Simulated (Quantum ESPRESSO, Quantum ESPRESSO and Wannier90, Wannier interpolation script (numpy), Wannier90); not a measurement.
**Fe: Hall response at cheaper and tighter settings**

Aim: repeat the whole chain for Fe with tighter settings, and see what each step buys.

Program: Quantum ESPRESSO and Wannier90. Level of theory: PBE, plane waves, spinors with spin–orbit coupling; Wannier interpolation. Results are calculated unless marked as measured.

**What experiment says.** Anomalous Hall conductivity: 1032 S/cm (counted along the magnetisation); bulk iron, as quoted in X. Wang, D. Vanderbilt, J. R. Yates and I. Souza, arXiv:0708.0858 (2007), Table II.

The database entry behind the starting cell differs from later determinations by our own check (an axis about 0.7 % long against later determinations), so it need not match the best structure at ambient conditions.

**1. The structure**

It takes space group Im-3m (No. 229, cubic). Conventional cell: a = 2.886 Å, b = 2.886 Å, c = 2.886 Å, α = 90.00°, β = 90.00°, γ = 90.00°. Fe has 8 Fe at 2.50 Å nearest.

The cell is taken from the Crystallography Open Database. 

**2. The state with spin–orbit coupling, Quantum ESPRESSO**

Without spin–orbit coupling the anomalous Hall conductivity of a collinear magnet vanishes, so the run uses two-component states. It also sets the energy scale for the windows of the Wannier step. With the coupling on, the direction of the moments lowers the symmetry and decides which components may be finite.

Starting order: parallel moments, majority spin along (0.00, 0.00, 1.00).

Input file scf.in:

```
&control
  calculation = 'scf', prefix = 'w', outdir = './tmp', pseudo_dir = './pseudo'
/
&system
  ibrav = 0, nat = 1, ntyp = 1
  ecutwfc = 68
  occupations = 'smearing', smearing = 'fd', degauss = 0.003675
  nbnd = 29
  noncolin = .true., lspinorb = .true.
  starting_magnetization(1) = 0.262, angle1(1) = 0.0000, angle2(1) = 0.0000
/
&electrons
  conv_thr = 1e-09, mixing_beta = 0.4, mixing_mode = 'plain', electron_maxstep = 100
/
CELL_PARAMETERS angstrom
 -1.44300000 1.44300000 1.44300000
 1.44300000 -1.44300000 1.44300000
 1.44300000 1.44300000 -1.44300000
ATOMIC_SPECIES
 Fe 1.0 Fe.upf
ATOMIC_POSITIONS crystal
 Fe 0.00000000 0.00000000 0.00000000
K_POINTS automatic
 8 8 8 0 0 0
```

Run with:

```sh
OMP_NUM_THREADS=1 mpirun -n 4 pw.x -nk 4 -in scf.in > scf.out
```

What it wrote:

```text
[excerpt: banner, timings and solver notes left out]
Program PWSCF v.7.5 starts
     bravais-lattice index     =            0
     lattice parameter (alat)  =       4.7231  a.u.
     unit-cell volume          =      81.1065 (a.u.)^3
     number of atoms/cell      =            1
     number of atomic types    =            1
     number of electrons       =        16.00
     number of Kohn-Sham states=           29
[...]
Called by *egterg:
     Called by h_psi:
                                        0.00s GPU  (     681 calls)
     General routines
     Parallel routines
=------------------------------------------------------------------------------=
   JOB DONE.
=------------------------------------------------------------------------------=
=------------------------------------------------------------------------------=
   JOB DONE.
=------------------------------------------------------------------------------=
[key lines of the parts left out:]
total magnetization       =     0.00     0.00     2.47 Bohr mag/cell
!    total energy              =    -250.61268781 Ry
the Fermi energy is    17.2661 ev
convergence has been achieved in  12 iterations
```

Wall time 10 s (4 MPI ranks of Arm Neoverse V2, shared host); 39 s of CPU time.

Read from the output:

```
Fermi energy           : 17.27 eV
magnetization          : 0, 0, 2.47 μB
absolute magnetization : 2.64 μB
```

The run ends ferromagnetic, in the typed pattern.

**3. Non-self-consistent run**

This interface needs every point of a uniform mesh, without symmetry, and many empty states for the outer window.

Input file nscf.in:

```
&control
  calculation = 'nscf', prefix = 'w', outdir = './tmp', pseudo_dir = './pseudo', verbosity = 'low'
/
&system
  ibrav = 0, nat = 1, ntyp = 1
  ecutwfc = 68
  occupations = 'smearing', smearing = 'fd', degauss = 0.003675
  nbnd = 46
  noncolin = .true., lspinorb = .true.
  starting_magnetization(1) = 0.262, angle1(1) = 0.0000, angle2(1) = 0.0000
  nosym = .true., noinv = .true.
/
&electrons
  conv_thr = 1e-09, mixing_beta = 0.4, mixing_mode = 'plain', electron_maxstep = 100, diago_full_acc = .true.
/
CELL_PARAMETERS angstrom
 -1.44300000 1.44300000 1.44300000
 1.44300000 -1.44300000 1.44300000
 1.44300000 1.44300000 -1.44300000
ATOMIC_SPECIES
 Fe 1.0 Fe.upf
ATOMIC_POSITIONS crystal
 Fe 0.00000000 0.00000000 0.00000000
K_POINTS crystal
125
 0.0000000000 0.0000000000 0.0000000000 0.00800000
 0.0000000000 0.0000000000 0.2000000000 0.00800000
 0.0000000000 0.0000000000 0.4000000000 0.00800000
 ... (the rest of the uniform mesh)
```

Run with:

```sh
OMP_NUM_THREADS=1 mpirun -n 4 pw.x -nk 4 -in nscf.in > nscf.out
```

What it wrote:

```text
[excerpt: banner, timings and solver notes left out]
[banner, memory and clock lines left out]
     bravais-lattice index     =            0
     lattice parameter (alat)  =       4.7231  a.u.
     unit-cell volume          =      81.1065 (a.u.)^3
     number of atoms/cell      =            1
     number of atomic types    =            1
     number of electrons       =        16.00
     number of Kohn-Sham states=           46
     kinetic-energy cutoff     =      68.0000  Ry
     charge density cutoff     =     272.0000  Ry
[...]
new r_m :   0.4125 (alat units)  1.9483 (a.u.) for type    1
     The potential is recalculated from file :
     ./tmp/w.save/charge-density
     Starting wfcs are   20 randomized atomic wfcs +   26 random wfcs
     Band Structure Calculation
     End of band structure calculation
     Number of k-points >= 100: set verbosity='high' to print the bands.
     the Fermi energy is    17.2804 ev
     (compare with:    17.2661 eV, computed in scf)
     XML data file, pseudopotentials, collected wavefunctions
                                        0.00s GPU  (     872 calls)
                                        0.00s GPU  (     872 calls)
```

It took 18 s on 4 MPI ranks; 73 s of CPU time.

**4. Overlaps, projections and spin matrices**

Overlaps between neighbouring points give spreads and the position operator; the spin matrices serve the spin current.

Input file pw2wan.in:

```
&inputpp
  outdir = './tmp', prefix = 'w', seedname = 'w'
  write_mmn = .true., write_amn = .true., write_spn = .true., spn_formatted = .true.
/
```

Run with:

```sh
OMP_NUM_THREADS=1 mpirun -n 4 pw2wannier90.x -in pw2wan.in > pw2wannier90.out
```

What it wrote:

```text
[excerpt: banner, timings and solver notes left out]
[banner, memory and clock lines left out]
     Reading nscf_save data
     ./tmp/w.save/
     IMPORTANT: XC functional enforced from input :
     Exchange-correlation= PBE
                           (   1   4   3   4   0   0   0)
     Any further DFT definition will be discarded
     Please, verify this is what you really want
     Reading collected, re-writing distributed wavefunctions
      Spin CASE ( non-collinear )
  Wannier mode is: standalone
  -----------------
  *** Reading nnkp
  -----------------
[...]
0.000000    0.000000    0.000000  1  1  1    1.000000
[... cut ...]
  *** Compute  A projections
  Number of local k points =      125
  AMN calculated
  ---------------
  *** Compute  M
  ---------------
  Number of local k points =      125
  MMN calculated
  ------------------
  *** Compute  Spin
  ------------------
  Number of local k points =      125
  SPIN calculated
  *** Orbital terms are not computed
  *** SHC terms are not computed
  ----------------
  *** Write bands
  ----------------
  *** Plot info is not printed
  *** Parity info is not printed
  ------------
  *** Stop pp
  ------------
     Internal routines:
     Internal routines:
```

The job ended after 9.4 s (4 MPI ranks).

**5. Wannier90**

The subspace is chosen for smoothness across the zone with the frozen states kept; with no localisation steps the functions are the projections of the trial orbitals on that subspace.

Input file w.win:

```
num_wann = 18
num_bands = 38
exclude_bands = 1-8
dis_win_max = 67.35
dis_froz_max = 19.27
dis_num_iter = 40
dis_conv_tol = 1e-7
dis_mix_ratio = 0.8
num_iter = 0
conv_tol = 1e-6
conv_window = 4
num_print_cycles = 50
guiding_centres = true
spinors = true
spn_formatted = true
write_u_matrices = true
begin projections
f=0.000000,0.000000,0.000000:s;p;d
end projections
begin unit_cell_cart
ang
 -1.44300000 1.44300000 1.44300000
 1.44300000 -1.44300000 1.44300000
 1.44300000 1.44300000 -1.44300000
end unit_cell_cart
begin atoms_frac
Fe 0.00000000 0.00000000 0.00000000
end atoms_frac
mp_grid = 5 5 5
begin kpoints
 0.0000000000 0.0000000000 0.0000000000
 0.0000000000 0.0000000000 0.2000000000
 0.0000000000 0.0000000000 0.4000000000
 ... (the rest of the uniform mesh)
end kpoints
```

Run with:

```sh
OMP_NUM_THREADS=1 mpirun -n 4 wannier90.x w > wannier90.out
```

What it wrote:

```text
[excerpt: banners, tables of k-points and intermediate centres left out]
                                    SYSTEM
                                    ------
                              Lattice Vectors (Ang)
                    a_1    -1.443000   1.443000   1.443000
                    a_2     1.443000  -1.443000   1.443000
                    a_3     1.443000   1.443000  -1.443000
                   Unit Cell Volume:      12.01874  (Ang^3)
                        Reciprocal-Space Vectors (Ang^-1)
                    b_1     0.000000   2.177126   2.177126
[...]
 All done: wannier90 exiting
```

Wannier90's subspace iteration was stopped at its cap, which is common practice; the check of the interpolation is the first test of the model.

This step gave:

| Property | Result |
| --- | --- |
| gauge-invariant spread | 9.620 Å² |
| diagonal spread | 1.03e-5 Å² |
| off-diagonal spread | 7.691 Å² |
| total spread | 17.31 Å² |

Interpolated by postw90 (geninterp) along a path through the zone, the model misses the run's bands near the Fermi energy by 40 meV r.m.s. (315 meV at most).

**6. Berry-phase sums**

Now the model is summed over the zone. Several meshes show the convergence; the finer ones use the symmetry of the state to skip equivalent points.

A script takes Wannier90's subspace and gauge as they are, with no iterations of its own, and reads the exact spin matrices. Pairs of states closer than 0.02 eV are damped in the spin and orbital sums (the key broadening serves the optics alone). Meshes are rounded to multiples of the Wannier mesh, and the results are averaged over the point group, which imposes its zeros and equalities. Vectors are given as (σ_yz, σ_zx, σ_xy). The axis is that of the majority spin, which the programs print as a positive magnetization (up less down electrons); the magnetic moment of electrons points against their spin, so papers that count along it give the other sign.

Input file berry.in:

```
seed = w
model = wannier90
reduce_mesh = true
fermi_energy = 17.26610
temperature = 300
threads = 4
electrons = 8
moments = -0.000 0.000 2.549
meshes = 50 50 50  105 105 105  155 155 155
outer_window = 8.98 67.35
frozen_window = 8.98 19.27
broadening = 0.2
plane = -0.5 -0.5 -0.0  1 0 0  0 1 0
plane_points = 61
node_window = 0.2
node_mesh = 14
```

Run with:

```sh
python berry.py berry.in
```

What it wrote:

```text
Wannier interpolation of Berry-phase quantities

 bands 38, functions 18, k-points 125 (5 5 5), neighbours 12
 states in the outer window: 30 to 37; frozen: 8 to 11
 subspace: Omega_I = 9.6198 A^2 [...]; least singular value of the projections 2.43e-01; [...]; share on the trial orbitals 0.9869
 total spread 17.3105 A^2
   n      centre (A)                     spread (A^2)
   1    0.0000    0.0000    0.0000     1.4970
   2    0.0000    0.0000    0.0000     1.5116
   3    0.0000    0.0000    0.0000     1.4697
   4    0.0000    0.0000    0.0000     1.5045
   5    0.0000    0.0000    0.0000     1.4697
   6    0.0000    0.0000    0.0000     1.5045
[...]
sums are averaged over 16 operations of the point group (8 with time reversal)
 Fermi level of the model for 8 electrons at 300 K: 17.2849 eV (+19 meV from the typed one)
 model ready after 6 s

 anomalous Hall conductivity at the Fermi level (S/cm)
   mesh            T = 0: yz          zx          xy    |  T: yz          zx          xy       seconds   points summed
   50   50   50          0.0         0.0      -456.3  |         0.0         0.0      -494.7      14.1    125000
  105  105  105          0.0         0.0      -328.5  |         0.0         0.0      -517.2      10.4     90750
  155  155  155          0.0         0.0      -439.3  |         0.0         0.0      -586.2      30.7    272000
 mesh 50 50 50: spin Hall z:xy x:yz y:zx      42.1     824.1     810.1; orbital    1399.5    1483.4    1429.4; Nernst   0.000   0.000   0.224
 mesh 105 105 105: spin Hall z:xy x:yz y:zx      44.7     835.2     827.7; orbital    1405.2    1434.2    1436.9; Nernst   0.000   0.000  -0.393
 mesh 155 155 155: spin Hall z:xy x:yz y:zx      48.5     848.9     842.4; orbital    1400.7    1422.9    1432.3; Nernst   0.000   0.000   0.848
 largest part removed by the averaging on the shifted mesh 50 50 50 (noise of model and mesh): ahc 44, shc 109, ohc 34

 at the Fermi level, T = 300 K: states below 8.000, density of states 1.156 /eV a cell
 anomalous Nernst conductivity yz zx xy (A/(m K)):     0.000     0.000     0.848
 plasma energies xx yy zz (eV):    6.372    6.372    6.348
 spin moment of the model (muB):    0.000    0.000    2.491
 orbital moment about the atoms (muB):   0.0000   0.0000   0.0595
 spin Hall conductivity ((hbar/e) S/cm); rows current, columns field
   x         0.0        0.0        0.0
             0.0        0.0      848.9
             0.0     -842.4        0.0
   y         0.0        0.0     -848.9
             0.0        0.0        0.0
           842.4        0.0        0.0
   z         0.0       48.5        0.0
           -48.5        0.0        0.0
             0.0        0.0        0.0
 orbital (atom-centred) Hall conductivity ((hbar/e) S/cm); rows current, columns field
   x         0.0        0.0        0.0
             0.0        0.0     1422.9
             0.0    -1432.3        0.0
   y         0.0        0.0    -1422.9
             0.0        0.0        0.0
          1432.3        0.0        0.0
   z         0.0     1400.7        0.0
         -1400.7        0.0        0.0
             0.0        0.0        0.0
[...]
curvature map on 61 x 61 points: largest |Omega| x y z (A^2)       15.8       15.8       22.2

 touching points of neighbouring bands within 0.2 eV: 25 found (2 s; the search isn't exhaustive)
    k (fractional)              lower band  E-EF (eV)  Chern number
   0.2159  -0.2159  -0.4968        7       0.026 line or unresolved
  -0.2159   0.2159  -0.4968        7       0.026 line or unresolved
   0.1784  -0.1784   0.1592        8       0.140 line or unresolved
  -0.1784   0.1784   0.1592        8       0.140 line or unresolved
   0.0708   0.4562  -0.0708        7       0.049 line or unresolved
   0.4562   0.0708  -0.0708        7       0.049 line or unresolved
  -0.4195   0.4195  -0.1905        7      -0.162 line or unresolved
   0.4195  -0.4195  -0.1905        7      -0.162 line or unresolved
  -0.1586   0.1586  -0.1765        8       0.139 line or unresolved
   0.1586  -0.1586  -0.1765        8       0.139 line or unresolved
   0.0917  -0.0917   0.0952        8       0.108 line or unresolved
  -0.0917   0.0917   0.0952        8       0.108 line or unresolved
   0.1163  -0.1163   0.1096        8       0.109 line or unresolved
   0.0877  -0.0877  -0.0893        8       0.109 line or unresolved
  -0.0877   0.0877  -0.0892        8       0.109 line or unresolved
   0.0374   0.0374  -0.0374        9       0.145       -1
  -0.4713  -0.4713   0.4713        6      -0.103       +1
   0.1225  -0.1225   0.1306        8       0.112 line or unresolved
  -0.4562  -0.0708   0.0708        7       0.049 line or unresolved
  -0.0708  -0.4562   0.0708        7       0.049 line or unresolved
  -0.4562  -0.0708   0.4562        7       0.049 line or unresolved
  -0.0708  -0.4562   0.4562        7       0.049 line or unresolved
  -0.0374  -0.0374   0.0374        9       0.145       +1
   0.0708   0.4562  -0.4562        7       0.049 line or unresolved
   0.4562   0.0708  -0.4562        7       0.049 line or unresolved

 done after 65 s
```

The job ended after 65 s (4 threads; peak memory 0.22 GiB; 4.1 min of CPU time).

The model follows the run's bands within 1.5 eV of the Fermi energy to 40 meV r.m.s. and 315 meV at worst, inside the 50 and 400 meV that were set as limits.

On the meshes from coarse to fine the Hall conductivity along the spin axis at 300 K reads -495, -517 and -586 S/cm. The last step changes it by about 12 %, so the sum is not converged.

On the meshes from coarse to fine the spin Hall component z:xy at 300 K reads 42, 45 and 48 (hbar/e) S/cm. The last step changes it by about 8 %, in the same direction as the step before and not much less, so it is still drifting.

T = 300 K, mesh [155, 155, 155]. Table of anomalous Hall conductivity, xy by shift of the Fermi energy, zero at the neutral filling:

| shift of the Fermi energy (eV) | anomalous Hall conductivity, xy (S/cm) |
| --- | --- |
| -1.50 | 116 |
| -1.40 | 121 |
| -1.35 | 160 |
| -1.25 | -340 |
| -1.20 | -988 |
| -1.10 | -1556 |
| -1.00 | -1180 |
| -0.95 | -50.7 |
| -0.85 | 472 |
| -0.75 | 362 |
| -0.70 | 212 |
| -0.60 | -111 |
| -0.55 | 81 |
| -0.45 | -51.9 |
| -0.35 | -346 |
| -0.30 | -406 |
| -0.20 | -504 |
| -0.10 | -498 |
| -0.05 | -518 |
| 0.00 | -586 |
| 0.05 | -632 |
| 0.10 | -608 |
| 0.20 | -515 |
| 0.30 | -590 |
| 0.35 | -492 |
| 0.45 | -438 |
| 0.55 | -397 |
| 0.60 | -382 |
| 0.70 | -356 |
| 0.75 | -355 |
| 0.85 | -360 |
| 0.95 | -360 |
| 1.00 | -365 |
| 1.10 | -350 |
| 1.20 | -349 |
| 1.25 | -356 |
| 1.35 | -359 |
| 1.40 | -362 |
| 1.50 | -368 |

T = 300 K, mesh [155, 155, 155]. Table of spin Hall conductivity, z:xy by shift of the Fermi energy, zero at the neutral filling:

| shift of the Fermi energy (eV) | spin Hall conductivity, z:xy ((hbar/e) S/cm) |
| --- | --- |
| -1.50 | -199 |
| -1.40 | -151 |
| -1.35 | -117 |
| -1.25 | -107 |
| -1.20 | -55.1 |
| -1.10 | 396 |
| -1.00 | 828 |
| -0.95 | 612 |
| -0.85 | 246 |
| -0.75 | 92.1 |
| -0.70 | 8.2 |
| -0.60 | -107 |
| -0.55 | -35.8 |
| -0.45 | 20.2 |
| -0.35 | 156 |
| -0.30 | 182 |
| -0.20 | 214 |
| -0.10 | 171 |
| -0.05 | 123 |
| 0.00 | 48.5 |
| 0.05 | -55.6 |
| 0.10 | -129 |
| 0.20 | -130 |
| 0.30 | -148 |
| 0.35 | -153 |
| 0.45 | -149 |
| 0.55 | -140 |
| 0.60 | -136 |
| 0.70 | -126 |
| 0.75 | -122 |
| 0.85 | -116 |
| 0.95 | -104 |
| 1.00 | -96.4 |
| 1.10 | -77.5 |
| 1.20 | -58.8 |
| 1.25 | -50.4 |
| 1.35 | -34.3 |
| 1.40 | -26.4 |
| 1.50 | -8.4 |

**7. Self-consistent run, Quantum ESPRESSO**

The chain is run anew with the cutoff, the self-consistent mesh, the Wannier mesh and the top of the frozen window raised together, so their effects aren't told apart.

Starting order: parallel moments, majority spin along (0.00, 0.00, 1.00).

scf.in, as its differences from that of step 2:

```diff
@@ -5,3 +5,3 @@
   ibrav = 0, nat = 1, ntyp = 1
-  ecutwfc = 68
+  ecutwfc = 77
   occupations = 'smearing', smearing = 'fd', degauss = 0.003675
@@ -23,2 +23,2 @@
 K_POINTS automatic
- 8 8 8 0 0 0
+ 10 10 10 0 0 0
```

Run with:

```sh
OMP_NUM_THREADS=1 mpirun -n 4 pw.x -nk 4 -in scf.in > scf.out
```

What it wrote:

```text
[excerpt: banner, timings and solver notes left out]
[banner, memory and clock lines left out]
     bravais-lattice index     =            0
     lattice parameter (alat)  =       4.7231  a.u.
     unit-cell volume          =      81.1065 (a.u.)^3
     number of atoms/cell      =            1
     number of atomic types    =            1
     number of electrons       =        16.00
[...]
xc contribution           =     -35.53848447 Ry
     ewald contribution        =    -170.82628139 Ry
     total magnetization       =    -0.00    -0.00     2.32 Bohr mag/cell
     absolute magnetization    =     2.50 Bohr mag/cell
     convergence has been achieved in  13 iterations
     XML data file, charge density, pseudopotentials, collected wavefunctions
                                        0.00s GPU  (    1218 calls)
                                        0.00s GPU  (    1218 calls)
[key lines of the parts left out:]
!    total energy              =    -250.64129163 Ry
the Fermi energy is    17.2707 ev
```

The job ended after 29 s (4 MPI ranks).

This step gave:

| Property | Result |
| --- | --- |
| Fermi energy | 17.27 eV |
| magnetization | 0, 0, 2.32 μB |
| absolute magnetization | 2.5 μB |

The run ends ferromagnetic, in the typed pattern.

Against the run before, the free energy moves by -389 meV an atom.

(Continued in part 2 of 3.)

[Logs and program files are shortened in this print: banners, set-up blocks, solver, clock and traceback lines can be left out without a mark of their own.]

[Logs are printed without paths, hosts, clocks, repeated set-up lines and the standing remarks that a program may print on its own settings, such as how far it seeks lower states.]

[Hosts, paths, dates, database ids (printed as entryN), source tags and the programs' standing remarks are cut or masked in the printed files.]

[Where a cell is said to come from a database of computed structures, the database is the Materials Project.]

[Lattice constants of own cells that a recipe calls measured were typed without a cited source.]
